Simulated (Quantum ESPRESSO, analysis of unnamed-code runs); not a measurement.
**MgO (Fm-3m):N_O (−1), modes by finite differences (Quantum ESPRESSO)**

Aim: the highest vibrational modes at N_O in MgO (Fm-3m), charge −1, from forces under small displacements. Model: a cell of 54 host atoms with 1 O taken out and 1 N put in.

Program: Quantum ESPRESSO 7.5. Level of theory: Quantum ESPRESSO plane-wave DFT, PBEsol, GBRV 1.5 PBEsol potentials; relaxation and finite-displacement force constants of a defect supercell. Results are calculated unless marked as measured.

**1. The structure**

The cell holds 54 atoms: 27 Mg, 26 O and 1 N. Its edges and angles: a = 8.941 Å, b = 8.941 Å, c = 8.941 Å, α = 60.0°, β = 60.0°, γ = 60.0°. It derives from MgO. Nearest the centre at fractional (0.500, 0.500, 0.500): N28 at 0.04 Å, Mg47 at 2.04 Å, Mg51 at 2.07 Å, Mg33 at 2.09 Å, Mg45 at 2.10 Å, Mg29 at 2.11 Å, Mg35 at 2.13 Å, O34 at 2.95 Å. The cell carries charge −1.

The host's cell was relaxed beforehand at this level; the supercell's shortest repeat is 8.9 Å, and it is sampled at the zone centre.

**2. Relaxation**

Harmonic modes want a structure without forces; the start is slightly displaced and has no symmetry.

The input, pw.in:

```
&CONTROL
  calculation = 'relax'
  prefix = 'pwscf'
  outdir = './tmp'
  pseudo_dir = './pseudo'
  tprnfor = .true.
  disk_io = 'low'
  nstep = 90
  forc_conv_thr = 0.00047
  etot_conv_thr = 0.0001
/
&SYSTEM
  ibrav = 0
  nat = 54
  ntyp = 3
  ecutwfc = 45
  ecutrho = 360
  nbnd = 224
  occupations = 'smearing'
  smearing = 'fd'
  degauss = 0.00073499
  tot_charge = -1
  nosym = .true.
/
&ELECTRONS
  conv_thr = 5d-08
  electron_maxstep = 100
  mixing_beta = 0.5
/
&IONS
  ion_dynamics = 'bfgs'
/
ATOMIC_SPECIES
Mg    24.3050 mg_pbesol_v1.4.uspp.F.UPF
O     15.9990 o_pbesol_v1.2.uspp.F.UPF
N     14.0070 n_pbesol_v1.2.uspp.F.UPF
CELL_PARAMETERS angstrom
   0.0000000000    6.3223203595    6.3223203595
   6.3223203595    0.0000000000    6.3223203595
   6.3223203595    6.3223203595    0.0000000000
ATOMIC_POSITIONS angstrom
Mg     0.0000184523    0.0044811831   -0.0041120678
O      2.0940812422    2.1006200581    2.0925654215
Mg     2.1083422739    2.1275433485   -0.0073830978
O      4.2055731162    4.2222278704    2.1127934250
Mg     4.2164614534    4.2009232190   -0.0004387773
O      6.3327499074    6.3021571413    2.1005758834
Mg     2.0789217787   -0.0193430661    2.0798140943
O      4.2113538727    2.0884284226    4.2189492050
Mg     4.2172315060    2.1046361557    2.0696887242
O      6.3142399661    4.2141527255    4.2165798744
Mg     6.2993683230    4.2077139405    2.0927623337
O      8.4176279207    6.3382338388    4.2027672195
Mg     4.2143924141    0.0132658480    4.2061262332
O      6.3206448302    2.1090970820    6.3232770861
Mg     6.3039445221    2.1085822233    4.2352625910
O      8.4065533091    4.2277709800    6.3241106699
Mg     8.4201384234    4.2448864879    4.2263141353
O     10.5192112656    6.3234381029    6.3309707032
Mg    -0.0028317319    2.1176837738    2.1064423600
O      2.1174488332    4.2364580785    4.2047453059
Mg     2.1104871990    4.2079306260    2.1093491460
O      4.1970723217    6.3136308355    4.2119373001
Mg     4.2283616977    6.3394986896    2.0875872029
O      6.3104007240    8.4394640307    4.1849939429
Mg     2.1004925719    2.1059808159    4.2337354643
O      4.2252212982    4.2099720384    6.3167917211
Mg     4.2111273087    4.2377331807    4.2084598655
N      6.2995443304    6.3487645395    6.3132625761
Mg     6.3075240424    6.2387653238    4.2140161296
O      8.4231067610    8.4472523960    6.3321166870
Mg     4.2145180855    2.1174658352    6.3172223162
O      6.3381022549    4.2147992462    8.4385112146
Mg     6.2255033661    4.2408812433    6.1957050507
O      8.3992305451    6.3177532063    8.4162615652
Mg     8.4420644390    6.4906771065    6.2599411209
O     10.5278414454    8.4328415385    8.4371556787
Mg    -0.0026460910    4.2117912847    4.2254171840
O      2.1152387344    6.3068152220    6.3211326397
Mg     2.1079694226    6.3065030902    4.2187778262
O      4.2020108925    8.4443414799    6.3252115482
Mg     4.2162198369    8.4208950540    4.2131010923
O      6.2923541651   10.5202294871    6.3277629565
Mg     2.0755116142    4.2275793675    6.2961289124
O      4.2262313172    6.3096379040    8.4414453456
Mg     4.2247015802    6.2070577390    6.4160065157
O      6.3439459668    8.4287734057    8.4256517352
Mg     6.3103303370    8.3566240551    6.4047143665
O      8.4216171003   10.5364327430    8.4178610333
Mg     4.2054891432    4.1957143624    8.4486165190
O      6.3200090459    6.3368091838   10.5374004681
Mg     6.2702400949    6.2978189650    8.3877431505
O      8.4298798658    8.4241314767   10.5327017734
Mg     8.4090818591    8.4176577904    8.4545713426
O     10.5271321009   10.5213891923   10.5422604941
K_POINTS gamma
```

Started as:

```console
$ OMP_NUM_THREADS=1 mpirun -n 4 pw.x -in pw.in > pw.out
```

The log of the run:

```text
[shortened: banners, details of potentials and solvers, and blank lines are left out]
     gamma-point specific algorithms are used
     one sub-group per band group will be used
     scalapack distributed-memory algorithm (size of sub-group:  2*  2 procs)
     bravais-lattice index     =            0
     lattice parameter (alat)  =      16.8963  a.u.
     unit-cell volume          =    3410.7987 (a.u.)^3
     number of atoms/cell      =           54
     number of atomic types    =            3
     number of electrons       =       432.00
     number of Kohn-Sham states=          224
     kinetic-energy cutoff     =      45.0000  Ry
     charge density cutoff     =     360.0000  Ry
     scf convergence threshold =      5.0E-08
     mixing beta               =       0.5000
     number of iterations used =            8  plain     mixing
     energy convergence thresh.=      1.0E-04
     force convergence thresh. =      4.7E-04
     Exchange-correlation= SLA  PW   PSX  PSC
                           (   1   4  10   8   0   0   0)
     nstep                     =           90
     crystal axes: (cart. coord. in units of alat)
               a(1) = (   0.000000   0.707107   0.707107 )
               a(2) = (   0.707107   0.000000   0.707107 )
               a(3) = (   0.707107   0.707107   0.000000 )
     PseudoPot. # 1 for Mg read from file:
     mg_pbesol_v1.4.uspp.F.UPF
     Pseudo is Ultrasoft, Zval = 10.0
[...]
PseudoPot. # 2 for O  read from file:
     o_pbesol_v1.2.uspp.F.UPF
     Pseudo is Ultrasoft + core correction, Zval =  6.0
[...]
PseudoPot. # 3 for N  read from file:
     n_pbesol_v1.2.uspp.F.UPF
     Pseudo is Ultrasoft + core correction, Zval =  5.0
     atomic species   valence    mass     pseudopotential
     Mg               10.00    24.30500     Mg( 1.00)
     O                 6.00    15.99900     O ( 1.00)
     N                 5.00    14.00700     N ( 1.00)
     No symmetry found
     site n.     atom                  positions (alat units)
         1        Mg     tau(   1) = (   0.0000021   0.0005012  -0.0004599  )
         2        O      tau(   2) = (   0.2342082   0.2349395   0.2340386  )
         3        Mg     tau(   3) = (   0.2358032   0.2379507  -0.0008257  )
         4        O      tau(   4) = (   0.4703636   0.4722263   0.2363010  )
[...]
number of k points=     1  Fermi-Dirac smearing, width (Ry)=  0.0007
                       cart. coord. in units 2pi/alat
        k(    1) = (   0.0000000   0.0000000   0.0000000), wk =   2.0000000
     Dense  grid:   196575 G-vectors     FFT dimensions: ( 108, 108, 108)
     Smooth grid:    69672 G-vectors     FFT dimensions: (  75,  75,  75)
     Check: negative core charge=   -0.000002
     starting charge     422.8938, renormalised to     432.0000
     Self-consistent Calculation
     iteration #  1     ecut=    45.00 Ry     beta= 0.50
     total energy              =   -4238.79523044 Ry
     estimated scf accuracy    <      10.78182372 Ry
     iteration #  2     ecut=    45.00 Ry     beta= 0.50
     total energy              =   -4241.78592713 Ry
     estimated scf accuracy    <       1.83573156 Ry
     iteration #  3     ecut=    45.00 Ry     beta= 0.50
     total energy              =   -4241.97694943 Ry
     estimated scf accuracy    <       0.13122263 Ry
[...]
[... 67 further cycles ...]
[...]
estimated scf accuracy    <       0.00000007 Ry
     iteration #  4     ecut=    45.00 Ry     beta= 0.50
     total energy              =   -4242.07052646 Ry
     estimated scf accuracy    <       0.00000001 Ry
     iteration #  5     ecut=    45.00 Ry     beta= 0.50
     total energy              =   -4242.07052646 Ry
     estimated scf accuracy    <          9.6E-10 Ry
     iteration #  6     ecut=    45.00 Ry     beta= 0.50
     End of self-consistent calculation
          k = 0.0000 0.0000 0.0000 (  8631 PWs)   bands (ev):
   -64.4227 -64.3900 -64.3884 -64.3861 -64.3861 -64.3855 -64.3847 -64.3845
   -64.3826 -64.3125 -64.3104 -64.3102 -64.3095 -64.3094 -64.3090 -64.3084
   -64.3073 -64.3072 -64.3067 -64.3057 -64.3049 -63.8924 -63.8887 -63.8884
   -63.8881 -63.8863 -63.8861 -31.4095 -31.4094 -31.4093 -31.3935 -31.3929
[...]
the Fermi energy is    10.3719 ev
!    total energy              =   -4242.07052646 Ry
     estimated scf accuracy    <          2.0E-10 Ry
     smearing contrib. (-TS)   =       0.00000000 Ry
     internal energy E=F+TS    =   -4242.07052646 Ry
     The total energy is F=E-TS. E is the sum of the following terms:
     one-electron contribution =   -2343.22812320 Ry
     hartree contribution      =    1298.23019257 Ry
     xc contribution           =    -649.57061710 Ry
     ewald contribution        =   -2547.50197873 Ry
     convergence has been achieved in   6 iterations
     Forces acting on atoms (cartesian axes, Ry/au):
     atom    1 type  1   force =    -0.00020247   -0.00010130   -0.00003065
     atom    2 type  2   force =    -0.00021784    0.00006848   -0.00002587
     atom    3 type  1   force =    -0.00003853   -0.00009615   -0.00015460
     atom    4 type  2   force =    -0.00015078   -0.00005037    0.00003382
[...]
Total force =     0.002184     Total SCF correction =     0.000029
     Energy error            =      1.4E-05 Ry
     Gradient error          =      5.2E-04 Ry/Bohr
     number of scf cycles    =  12
     number of bfgs steps    =  11
     energy             old  =   -4242.0705127628 Ry
     energy             new  =   -4242.0705264617 Ry
     CASE: energy            _new < energy            _old
     new trust radius        =       0.0014694814 bohr
     new conv_thr            =       0.0000000005 Ry
ATOMIC_POSITIONS (angstrom)
Mg              -0.0078401189       -0.0007725997       -0.0028591140
O                2.1000550696        2.1069805728        2.1049853135
Mg               2.1015921443        2.1089086420       -0.0027111351
O                4.2058661573        4.2135185307        2.1048228873
[...]
Check: negative core charge=   -0.000002
     Self-consistent Calculation
     iteration #  1     ecut=    45.00 Ry     beta= 0.50
     total energy              =   -4242.07053207 Ry
     estimated scf accuracy    <       0.00000252 Ry
     iteration #  2     ecut=    45.00 Ry     beta= 0.50
     total energy              =   -4242.07053232 Ry
     estimated scf accuracy    <       0.00000024 Ry
     iteration #  3     ecut=    45.00 Ry     beta= 0.50
     total energy              =   -4242.07053234 Ry
     estimated scf accuracy    <       0.00000003 Ry
     iteration #  4     ecut=    45.00 Ry     beta= 0.50
     total energy              =   -4242.07053235 Ry
     estimated scf accuracy    <          4.1E-09 Ry
     iteration #  5     ecut=    45.00 Ry     beta= 0.50
     End of self-consistent calculation
          k = 0.0000 0.0000 0.0000 (  8631 PWs)   bands (ev):
   -64.4243 -64.3892 -64.3885 -64.3866 -64.3861 -64.3855 -64.3851 -64.3850
   -64.3843 -64.3126 -64.3104 -64.3101 -64.3097 -64.3095 -64.3093 -64.3091
   -64.3084 -64.3081 -64.3068 -64.3065 -64.3064 -63.8909 -63.8870 -63.8868
   -63.8867 -63.8849 -63.8847 -31.4110 -31.4110 -31.4110 -31.3937 -31.3931
[...]
the Fermi energy is    10.3719 ev
!    total energy              =   -4242.07053235 Ry
     estimated scf accuracy    <          4.7E-10 Ry
     smearing contrib. (-TS)   =       0.00000000 Ry
     internal energy E=F+TS    =   -4242.07053235 Ry
     The total energy is F=E-TS. E is the sum of the following terms:
     one-electron contribution =   -2343.22454831 Ry
     hartree contribution      =    1298.22795214 Ry
     xc contribution           =    -649.57044839 Ry
     ewald contribution        =   -2547.50348778 Ry
     convergence has been achieved in   5 iterations
     Forces acting on atoms (cartesian axes, Ry/au):
     atom    1 type  1   force =    -0.00014679   -0.00008534   -0.00001749
     atom    2 type  2   force =    -0.00017748    0.00005659    0.00001707
     atom    3 type  1   force =     0.00014101   -0.00005916   -0.00010478
     atom    4 type  2   force =    -0.00011271   -0.00004022    0.00000486
[...]
Total force =     0.001435     Total SCF correction =     0.000044
     Energy error            =      5.9E-06 Ry
     Gradient error          =      3.1E-04 Ry/Bohr
     bfgs converged in  13 scf cycles and  12 bfgs steps
     (criteria: energy <  1.0E-04 Ry, force <  4.7E-04 Ry/Bohr)
     End of BFGS Geometry Optimization
     Final energy             =   -4242.0705323496 Ry
Begin final coordinates
ATOMIC_POSITIONS (angstrom)
Mg              -0.0078401189       -0.0007725997       -0.0028591140
O                2.1000550696        2.1069805728        2.1049853135
Mg               2.1015921443        2.1089086420       -0.0027111351
O                4.2058661573        4.2135185307        2.1048228873
[...]
End final coordinates
   JOB DONE.
```

The job ended after 3.8 min (4 MPI ranks of Arm Neoverse V2, shared host; peak memory 1.5 GiB; 15 min of CPU time).

Relaxation path:

| step | energy less that of the first step (eV) |
| --- | --- |
| 0 | 0.0000 |
| 1 | -0.6388 |
| 2 | -0.9351 |
| 3 | -0.9844 |
| 4 | -1.0206 |
| 5 | -1.0277 |
| 6 | -1.0330 |
| 7 | -1.0363 |
| 8 | -1.0377 |
| 9 | -1.0384 |
| 10 | -1.0388 |
| 11 | -1.0389 |
| 12 | -1.0390 |

The atoms that moved most (Å):

| atom | dx | dy | dz | length |
| --- | --- | --- | --- | --- |
| Mg35 | -0.074 | -0.170 | 0.059 | 0.194 |
| Mg33 | 0.088 | 0.025 | 0.124 | 0.154 |
| Mg45 | 0.034 | 0.113 | -0.097 | 0.153 |
| Mg29 | 0.006 | 0.083 | 0.050 | 0.097 |
| Mg47 | 0.004 | 0.019 | -0.085 | 0.087 |
| O34 | 0.049 | 0.004 | 0.037 | 0.062 |
| O16 | 0.042 | -0.041 | -0.005 | 0.059 |
| O26 | -0.046 | -0.024 | 0.003 | 0.052 |

First to last step the energy falls by 1.039 eV; the largest move, 0.19 Å, is that of Mg35.

**3. Displaced atoms**

Forces at +u and −u give one row of force constants by a central difference; the threshold is tighter, since small differences of forces are read.

7 atoms, the light atom and those nearest to it (N28, Mg29, Mg33, Mg35, Mg45, Mg47 and Mg51) are moved by ±0.015 Å along x, y and z, one at a time: 42 runs. The first:

The input, pw.in:

```
&CONTROL
  calculation = 'scf'
  prefix = 'pwscf'
  outdir = './tmp'
  pseudo_dir = './pseudo'
  tprnfor = .true.
  disk_io = 'low'
/
&SYSTEM
  ibrav = 0
  nat = 54
  ntyp = 3
  ecutwfc = 45
  ecutrho = 360
  nbnd = 224
  occupations = 'smearing'
  smearing = 'fd'
  degauss = 0.00073499
  tot_charge = -1
  nosym = .true.
/
&ELECTRONS
  conv_thr = 1d-09
  electron_maxstep = 100
  mixing_beta = 0.5
  startingpot = 'file'
  startingwfc = 'file'
/
ATOMIC_SPECIES
Mg    24.3050 mg_pbesol_v1.4.uspp.F.UPF
O     15.9990 o_pbesol_v1.2.uspp.F.UPF
N     14.0070 n_pbesol_v1.2.uspp.F.UPF
CELL_PARAMETERS angstrom
   0.0000000000    6.3223203595    6.3223203595
   6.3223203595    0.0000000000    6.3223203595
   6.3223203595    6.3223203595    0.0000000000
ATOMIC_POSITIONS angstrom
Mg    -0.0078401189   -0.0007725997   -0.0028591140
O      2.1000550696    2.1069805728    2.1049853135
[... 25 atom lines left out ...]
N      6.3288986522    6.3207410051    6.3193683232
Mg     6.3139431563    6.3212805296    4.2644820078
[... 3 atom lines left out ...]
Mg     6.3137997919    4.2663754652    6.3194767614
[... 1 atom line left out ...]
Mg     8.3682554867    6.3211583456    6.3190161589
[... 11 atom lines left out ...]
Mg     6.3140199482    8.3759108533    6.3195796087
[... 3 atom lines left out ...]
Mg     6.3135542518    6.3218224467    8.3742598509
[... 2 atom lines left out ...]
O     10.5284665928   10.5356069811   10.5340432309
K_POINTS gamma
```

The log of the run:

```text
[shortened: banners, details of potentials and solvers, and blank lines are left out]
[banner, memory and clock lines left out]
     gamma-point specific algorithms are used
     one sub-group per band group will be used
     bravais-lattice index     =            0
     lattice parameter (alat)  =      16.8963  a.u.
     unit-cell volume          =    3410.7987 (a.u.)^3
     number of atoms/cell      =           54
     number of atomic types    =            3
     number of electrons       =       432.00
     number of Kohn-Sham states=          224
     kinetic-energy cutoff     =      45.0000  Ry
     charge density cutoff     =     360.0000  Ry
     scf convergence threshold =      1.0E-09
     mixing beta               =       0.5000
     number of iterations used =            8  plain     mixing
     Exchange-correlation= SLA  PW   PSX  PSC
                           (   1   4  10   8   0   0   0)
     crystal axes: (cart. coord. in units of alat)
[...]
Check: negative core charge=   -0.000002
     The initial density is read from file :
     ./tmp/pwscf.save/charge-density
     Self-consistent Calculation
     iteration #  1     ecut=    45.00 Ry     beta= 0.50
     total energy              =   -4242.06734645 Ry
     estimated scf accuracy    <       0.01498637 Ry
     iteration #  2     ecut=    45.00 Ry     beta= 0.50
[...]
total energy              =   -4242.07038083 Ry
     estimated scf accuracy    <          7.6E-09 Ry
     iteration #  8     ecut=    45.00 Ry     beta= 0.50
[...]
k = 0.0000 0.0000 0.0000 (  8631 PWs)   bands (ev):
   -64.4243 -64.3900 -64.3894 -64.3881 -64.3874 -64.3851 -64.3840 -64.3831
[...]
the Fermi energy is    10.3724 ev
!    total energy              =   -4242.07038083 Ry
     estimated scf accuracy    <          9.2E-10 Ry
[...]
convergence has been achieved in   8 iterations
     Forces acting on atoms (cartesian axes, Ry/au):
     atom    1 type  1   force =    -0.00028318   -0.00008643   -0.00001595
[...]
Total force =     0.011774     Total SCF correction =     0.000085
```

Run time: 19 s. Hardware: 4 MPI ranks; peak memory 1.3 GiB.

Force on N28 when it is itself moved (eV/Å):

| move | Fx | Fy | Fz |
| --- | --- | --- | --- |
| −x | 0.2634 | 0.0067 | 0.0002 |
| +x | -0.2711 | 0.0066 | 0.0002 |
| −y | -0.0038 | 0.2739 | 0.0002 |
| +y | -0.0039 | -0.2605 | 0.0002 |
| −z | -0.0038 | 0.0067 | 0.2673 |
| +z | -0.0038 | 0.0066 | -0.2669 |

The 42 runs took 15 min together.

**4. The modes**

The force constants among the moved atoms are symmetrised, corrected on the diagonal by the sum over all atoms, weighted by the masses and diagonalised.

Frequencies (cm⁻¹): 276, 276, 276, 283, 283, 283, 322, 322, 322, 350, 350, 383, 383, 383, 402, 402, 402, 485, 619, 619, 619.

The highest, neighbours within 1.3 cm⁻¹ together:

| mode (cm⁻¹) | modes | mostly on | share |
| --- | --- | --- | --- |
| 619 | 3 | N28 | 0.87 |
| 485 | 1 | 6 Mg atoms | 1.00 |
| 402 | 3 | 6 Mg atoms | 1.00 |
| 383 | 3 | 6 Mg atoms | 0.98 |
| 350 | 2 | 6 Mg atoms | 1.00 |

With one mass changed (modes that lie mostly on that atom and can be followed):

| atom | new mass (u) | mode (cm⁻¹) | with the new mass (cm⁻¹) | old over new |
| --- | --- | --- | --- | --- |
| N28 | 15.000 | 619 | 601 | 1.030 |
| N28 | 15.000 | 619 | 601 | 1.030 |
| N28 | 15.000 | 619 | 601 | 1.030 |

**5. Results**

| Property | Result |
| --- | --- |
| atoms displaced | 7 |
| highest modes | 619 (3 modes), 485, 402 (3 modes), 383 (3 modes) cm⁻¹ |
| highest mode lies on | N28, share 0.87 |

**Reading.** The highest mode lies at 619 cm⁻¹, with a share of 0.87 on N28. In the relaxed cell the nearest neighbours of N28 are Mg35 at 2.05 Å, Mg33 at 2.05 Å and Mg29 at 2.05 Å. A mass of 15.00 u on N28 moves the 619 cm⁻¹ mode to 601 cm⁻¹, a ratio of 1.030 against 1.035 for the atom alone on a fixed wall. The host's spectrum isn't part of this session; modes inside it are discrete here only because the other atoms are held. The runs told in this session's steps took 19 min of wall time together, on 4 MPI ranks. Limits: harmonic modes at zero temperature, one cell at the zone centre, and PBEsol's own bond lengths, which move frequencies by a few per cent; hydrogen in a bridge or a short hydrogen bond is strongly anharmonic, and modes on the outer displaced atoms depend on the cut.

[Logs are printed without paths, hosts, clocks, repeated set-up lines and the standing remarks that a program may print on its own settings, such as how far it seeks lower states.]

[Hosts, paths, dates, database ids (printed as entryN), source tags and the programs' standing remarks are cut or masked in the printed files.]
